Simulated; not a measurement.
Consider BaCo2As2, space group I4/mmm.

Symmetry: I4/mmm, No. 139, tetragonal system. The conventional cell has a = 4.002 Å, b = 4.002 Å, c = 12.391 Å, α = 90.00°, β = 90.00°, γ = 90.00°. Nearest to Ba lie 8 As at 3.43 Å and 8 Co at 3.69 Å. Nearest to Co lie 4 As at 2.31 Å and 4 Co at 2.83 Å and 4 Ba at 3.69 Å. As has 4 Co at 2.31 Å and 4 Ba at 3.43 Å nearest. Farther neighbours are not listed.

```xyz
10
Lattice="-2.0010 2.0010 6.1956 2.0010 -2.0010 6.1956 4.0019 4.0019 -12.3912" Properties=species:S:1:pos:R:3 pbc="T T T"
Ba    0.0000    0.0000    0.0000
Ba    2.0010    2.0010   -6.1956
Co    0.0000    2.0010    3.0978
Co    2.0010    4.0019   -3.0978
Co    2.0010    0.0000    3.0978
Co    4.0019    2.0010   -3.0978
As    0.0000    0.0000    8.1420
As    2.0010    2.0010    1.9464
As    0.0000    0.0000    4.2492
As    2.0010    2.0010   -1.9464
```

Method: PBEsol; plane-wave spin-polarised DFT, collinear, default PAW files, self-consistent single point. Settings: cutoff 420 eV, 16×16×8 k-mesh, Fermi-Dirac occupations, smearing width 0.05 eV, initial order antiferro q=(0,0,1/2) +-+-, supercell matrix ([1, 0, 0], [0, 1, 0], [0, 0, 2]), start orbitals atoms, starting moments 0 0 2 -2 2 -2 0 0 0 0 μB. Functional: PBEsol. The cell is a computed entry of a database, at its computed volume; whether it is the phase that this substance takes at low temperature was not checked, so the results belong to this structure alone.

In doubt: warnings of the run leave room for a lower electronic state, so energies may not be the lowest and differences between runs may mislead.

Question: What does the calculation give for the site moment?

Opposed moments of equal size cancel, so the cell has no net moment. Symmetry leaves 3 kinds of site among the 10 atoms, and equivalent atoms carry values of equal size. Of the site moment by atom, the largest in size is 0.424 μB, on Co3.

Site moment by atom:

| atom | site moment (μB) |
| --- | --- |
| Ba1 | 0.000 |
| Ba2 | 0.000 |
| Co3 | 0.424 |
| Co4 | -0.424 |
| Co5 | 0.424 |
| Co6 | -0.424 |
| As7 | 0.000 |
| As8 | 0.000 |
| As9 | 0.000 |
| As10 | 0.000 |

Run time: 7.2 min on 8 threads of Arm Neoverse N1, shared host (SCF, PBEsol, spin-polarised, BaCo2As2, 10 atoms, k-mesh 16×16×8, cutoff 420 eV).

[Logs and program files are shortened in this print: banners, set-up blocks, solver, clock and traceback lines can be left out without a mark of their own.]

[Logs are printed without paths, hosts, clocks, repeated set-up lines and the standing remarks that a program may print on its own settings, such as how far it seeks lower states.]

[Hosts, paths, dates, database ids (printed as entryN), source tags and the programs' standing remarks are cut or masked in the printed files.]

[Where a cell is said to come from a database of computed structures, the database is the Materials Project.]
